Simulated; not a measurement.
# Charge state +1 of N_i (7-fold void) in Be3N2 (P6_3/mmc), part 2 of 3

One charge state (+1) of a self-interstitial in Be3N2 (P6_3/mmc), run in a cell of 120 host atoms with 1 N put in.

Plane-wave PAW DFT, PBEsol and r2SCAN; relaxation and single points of a defect supercell at fixed charge in a uniform background.

So far: Set-up; Relaxing the atoms, PBEsol.

## Step 2: Relaxing the atoms, PBEsol (continued)

Level of this step: plane-wave PAW DFT, PBEsol; relaxation of all atoms of a defect supercell at fixed charge in a uniform background.

Step by step:

```
step  energy less that of the first step (eV)  largest force component (eV/Å)
   1                                   0.0000                          4.8954
   2                                  -3.2562                          3.4074
   3                                  -5.4455                          2.8816
   4                                  -6.8357                          1.6850
   5                                  -7.8807                          0.7312
   6                                  -8.2023                          0.8203
   7                                  -8.3263                          0.8765
   8                                  -8.4510                          1.0303
   9                                  -8.7675                          1.3546
  10                                  -9.1304                          0.8499
  11                                  -9.5830                          0.7989
  12                                 -10.1483                          0.6786
  13                                 -10.0631                          4.6847
  14                                 -10.3673                          0.2477
  15                                 -10.4282                          0.1595
  16                                 -10.4325                          0.0795
  17                                 -10.4354                          0.0453
  18                                 -10.4358                          0.0295
  19                                 -10.4359                          0.0130
```

Relaxation step 13 was tried and not accepted.

The atoms that moved most (Å, from the sites as typed, ahead of the random displacement, the mean shift of all atoms taken out):

```
atom      dx      dy      dz  length
N121  -0.001   1.147  -0.445   1.230
N110   0.000   0.464  -0.417   0.624
Be97  -0.001  -0.329  -0.044   0.332
Be63   0.000   0.302   0.059   0.307
Be92   0.100  -0.163   0.102   0.216
Be91  -0.101  -0.161   0.102   0.216
Be68  -0.100   0.136  -0.087   0.190
Be99   0.101   0.134  -0.087   0.189
```

The largest force component ends at 0.0130 eV/Å, within the tolerance of 0.02 eV/Å. The energy fell by 10.44 eV, counted from the randomly displaced start.

Neighbours of N121 at the end:

```
 atom  distance (Å)
 N110         1.277
 Be91         1.653
 Be92         1.653
 Be97         1.925
Be104         2.128
 Be68         2.455
 Be99         2.456
 Be63         2.461
```

Among the atoms that came to bonding distance: N110–N121 1.28 Å (from 1.86).

## Step 3: Single point on the relaxed structure

Defect states can disperse in a cell of this size, so the energy is taken again at a 2×2×2 shifted mesh, on the relaxed structure. This run also reports how far each state near the gap is spread.

The sampling is now a 2×2×2 shifted mesh.

qp1.point/input.yaml

```yaml
crystal:
  checkpoint: "../qp1.relax.run"
  host: checkpoint
total_charge: 1
basis:
  ecutwfc: 420
  xc_grid: 2
hamiltonian:
  xc: pbesol
kpoints:
  mp_grid: { grid: [2, 2, 2], shift: [0.5, 0.5, 0.5] }
scf:
  occupations: { method: fermi_dirac, width: 0.01 }
  max_iter: 60
output:
  forces: true
  eigenvalues: true
  charged_corrections:
    epsilon: [4.54, 4.54, 5.47]
    static_epsilon: [11.71, 11.71, 32.82]
    defect_position: [0.5, 0.666667, 0.09025]
  eigenstates: { localisation: true }
  populations: true
checkpoint:
  read: "../qp1.relax.run"
  write: "../qp1.point.run"
  compress: false
  write_wavefunctions: false
  write_every: 100000
```

Run with:

```console
$ dft run input.yaml --threads 4 --pin off --max-ram 7536MiB --backend cpu --events-out ev --progress --plain --runs-dir out
```

Numbers of over 12 decimals in the logs are rounded to 6 here.

Output:

```text
[...]
crystal.checkpoint: the structure is that of <dir>, a `relax` run, at its step 19: its result, under pbesol at a charge of 1 e; 121 atoms read, 0 with a starting moment; crystal.structure_sha256 for this input is
[...]
Crystal: 121 atoms, lattice volume = 812.349 Å³
Basis set: ecut = 420 eV, 15933 PW (Γ), exchange–correlation on 144×144×144 points (8 copies of the dense FFT grid, shifted against one another)
Bands: 315, of which v1, the nominal top of the filled ones, is band 194 counted from 1 (193 counted from 0)
Symmetry: 1 space group operations
[...]
k-points: 4 of 8 (time reversal used)
[...]
iter 1 solved again at ethr=8.13e-7 eV; its pass at ethr=3.10e-3 eV (dr2=3.15e-3 eV) is discarded
[...]
SCF iter   6: F=-25189.911766 eV  HF=-25189.911766 eV  |F-HF|=5.94e-9  |Δ(HF+E_count)|=   1.99e-8  Δρ=6.98e-7  dr2=7.44e-9  ethr=1.97e-11  ⟨swp⟩=19.5  Hψ=7395  notcnv=0
SCF 1 converged in 6 iterations: F = -25189.911766 eV  dr2 = 7.44e-9
[...]
SCF converged after 6 iterations
Free energy (F): -25189.911766 eV
[...]
Internal energy: -25189.911766 eV  (E = F + TS)
E sigma→0 (E₀):  -25189.911766 eV
Fermi energy:    8.527153 eV
[...]
--- Forces (eV/Å), atoms counted from 1 ---
  atom   1  Be     0.00492368    -0.01002945    -0.00233872
  atom   2  Be    -0.00440004    -0.00989907    -0.00315457
  [... 30 atoms left out ...]
  atom  33  Be    -0.00016110    -0.02148142     0.00378954
  [... 17 atoms left out ...]
  atom  51  N     -0.01685835     0.02207442     0.01155135
  [... 5 atoms left out ...]
  atom  57  N      0.00039228     0.00015197     0.00634372
  [... 33 atoms left out ...]
  atom  91  Be    -0.01653283    -0.02231677    -0.01383390
  atom  92  Be     0.01380261    -0.02406708    -0.01566778
  [... 4 atoms left out ...]
  atom  97  Be     0.00015091    -0.01628764    -0.01155032
  [... 6 atoms left out ...]
  atom 104  Be    -0.00008404     0.01273077     0.02388805
  [... 4 atoms left out ...]
  atom 109  N      0.01905775     0.02220974     0.00946597
  [... 5 atoms left out ...]
  atom 115  N      0.00517755     0.00523056    -0.01686931
  [... 5 atoms left out ...]
  atom 121  N      0.00305843     0.03854951    -0.04849640
  max |Σ_I F_I| component: 3.01e-5 eV/Å
[...]
F Makov-Payne    = n/a  (the rows are of the electrons' constant alone; dft place-levels tells what screens the charge)
[...]
--- Band table (eV) ---
[...]
[... further k-points left out ...]
--- Löwdin populations: 121 sites ---
  site symbol       q [e]
     0     Be      0.5176
     1     Be      0.5176
  [... 30 atoms left out ...]
    32     Be      0.5165
  [... 17 atoms left out ...]
    50      N      6.7777
  [... 5 atoms left out ...]
    56      N      6.8567
  [... 33 atoms left out ...]
    90     Be      0.5044
    91     Be      0.5044
  [... 4 atoms left out ...]
    96     Be      0.5047
  [... 6 atoms left out ...]
   103     Be      0.5069
  [... 4 atoms left out ...]
   108      N      6.7779
  [... 5 atoms left out ...]
   114      N      6.8399
  [... 5 atoms left out ...]
   120      N      5.8136
  spilling = 0.047992 (of n_electrons = 388.000000)
```

It took 93 s on 4 threads of Arm Neoverse V2, shared host; peak memory 4.7 GiB.

The column dr2 measures how far the density is from self-consistency, as an energy; F and HF (Harris–Foulkes) agree once it is small.

Under PBEsol at a 2×2×2 shifted mesh the largest force component on this structure is 0.08 eV/Å.

From eigenstates.tsv, first k-point; energies on the run's zero. The participation number counts the atoms that a state is spread over, of 121; bands count from 0.

```
spin  band  energy (eV)  occupation  participation  largest share on  share
both   188        7.330        2.00           56.3               N85   0.03
both   189        7.436        2.00           58.1               N26   0.03
both   190        7.460        2.00           58.3               N55   0.03
both   191        7.511        2.00           59.3               N28   0.03
both   192        7.753        2.00           65.2               N27   0.02
both   193        8.157        2.00            9.1              N110   0.22
both   194        8.886        0.00            6.0              N110   0.28
both   195       12.262        0.00          101.4              Be97   0.03
both   196       12.392        0.00           83.5              Be75   0.02
both   197       12.467        0.00           79.0              Be14   0.03
both   198       12.878        0.00           63.0              Be97   0.05
```

Under PBEsol at the first k-point of a 2×2×2 shifted mesh, the highest filled state is spread over 9 of 121 atoms, and the lowest empty one, 0.73 eV above it, is spread over 6 of 121 atoms.

Löwdin populations of the atoms near the centre, and their excess over far atoms of the same element, which can also hold differences between inequivalent host sites (the log counts sites from 0):

```
 atom  distance from the centre (Å)  electrons  excess
 N121                          1.23      5.814  -1.014
 Be92                          1.65      0.504  -0.014
 Be91                          1.65      0.504  -0.014
 Be97                          1.71      0.505  -0.014
 Be33                          1.72      0.517  -0.002
  N51                          1.91      6.778  -0.050
 N109                          1.91      6.778  -0.050
Be104                          2.28      0.507  -0.012
```

## Step 4: Single point, r2SCAN

r2SCAN on the same structure is run to see how far the result rests on the functional, though not on the errors that semilocal functionals share; the sampling changes too, to one point at (¼, ¼, ¼), so differences hold both changes.

The sampling is now one point at (¼, ¼, ¼).

qp1.r2scan/input.yaml

```yaml
crystal:
  checkpoint: "../qp1.relax.run"
  host: checkpoint
total_charge: 1
basis:
  ecutwfc: 500
  xc_grid: 2
hamiltonian:
  xc: r2scan
kpoints:
  mp_grid: { grid: [1, 1, 1], shift: [0.25, 0.25, 0.25] }
scf:
  occupations: { method: fermi_dirac, width: 0.01 }
  max_iter: 60
output:
  forces: true
  eigenvalues: true
  charged_corrections:
    epsilon: [4.54, 4.54, 5.47]
    static_epsilon: [11.71, 11.71, 32.82]
    defect_position: [0.5, 0.666667, 0.09025]
checkpoint:
  write: "../qp1.r2scan.run"
  compress: false
  write_wavefunctions: false
  write_every: 100000
```

Output:

```text
[...]
Crystal: 121 atoms, lattice volume = 812.349 Å³
Basis set: ecut = 500 eV, 20549 PW (Γ), exchange–correlation on 144×144×144 points (8 copies of the dense FFT grid, shifted against one another)
Bands: 315, of which v1, the nominal top of the filled ones, is band 194 counted from 1 (193 counted from 0)
Symmetry: 1 space group operations
[...]
k-points: 1
[...]
SCF iter   1: F=—  HF=-25715.763229 eV  |F-HF|=—  |Δ(HF+E_count)|=         —  Δρ=1.47e-2  dr2=1.88e0  dr2_τ=1.07e1  ethr=1.77e-3  ⟨swp⟩=7.0  Hψ=1787  notcnv=0  defer=90
[...]
SCF iter   3: F=—  HF=-25723.052829 eV  |F-HF|=—  |Δ(HF+E_count)|=   7.27e-3  Δρ=2.25e-3  dr2=2.01e-2  dr2_τ=4.19e-3  ethr=9.95e-5  ⟨swp⟩=2.0  Hψ=457  notcnv=0  defer=27
[...]
Fermi energy:    8.508706 eV
[...]
--- Forces (eV/Å), atoms counted from 1 ---
  atom   1  Be    -0.00802477    -0.02038757    -0.01849954
  atom   2  Be     0.00881867    -0.01998330    -0.01918472
  [... 30 atoms left out ...]
  atom  33  Be    -0.00016607    -0.02742772    -0.00312745
  [... 17 atoms left out ...]
  atom  51  N      0.01779894     0.01920275    -0.00795714
  [... 5 atoms left out ...]
  atom  57  N      0.00006977    -0.00141770    -0.00562026
  [... 33 atoms left out ...]
  atom  91  Be     0.06542962     0.04073514    -0.01412504
  atom  92  Be    -0.06808154     0.03927802    -0.01556771
  [... 4 atoms left out ...]
  atom  97  Be     0.00005386    -0.01182130    -0.02127912
  [... 6 atoms left out ...]
  atom 104  Be     0.00010548     0.00331196    -0.00400934
  [... 4 atoms left out ...]
  atom 109  N     -0.01577259     0.01965106    -0.00868593
  [... 5 atoms left out ...]
  atom 115  N     -0.01826135    -0.01493013    -0.01344223
  [... 5 atoms left out ...]
  atom 121  N      0.00376417     0.32519645    -0.23483326
  max |Σ_I F_I| component: 3.48e-2 eV/Å
[...]
--- Band table (eV) ---
[...]
[key lines of the parts left out:]
SCF converged after 8 iterations
Free energy (F): -25723.054224 eV
```

Wall time 28 s (4 threads); peak memory 2.1 GiB.

Under r2SCAN at one point at (¼, ¼, ¼) the largest force component on this structure is 0.33 eV/Å, so it isn't at rest in these settings. Filled and empty levels lie 1.00 eV apart, against 0.73 eV under PBEsol at the same k-points.

[end of part 2 of 3]

[Logs are printed without paths, hosts, clocks, repeated set-up lines and the standing remarks that a program may print on its own settings, such as how far it seeks lower states.]

[Hosts, paths, dates, database ids (printed as entryN), source tags and the programs' standing remarks are cut or masked in the printed files.]

[A defect's name tells the site on which it was built; relaxed atoms can leave that site.]

[For some hosts the program warned that the k-mesh of the response run may be too coarse for force constants and the static dielectric constant; such warnings are not shown here.]
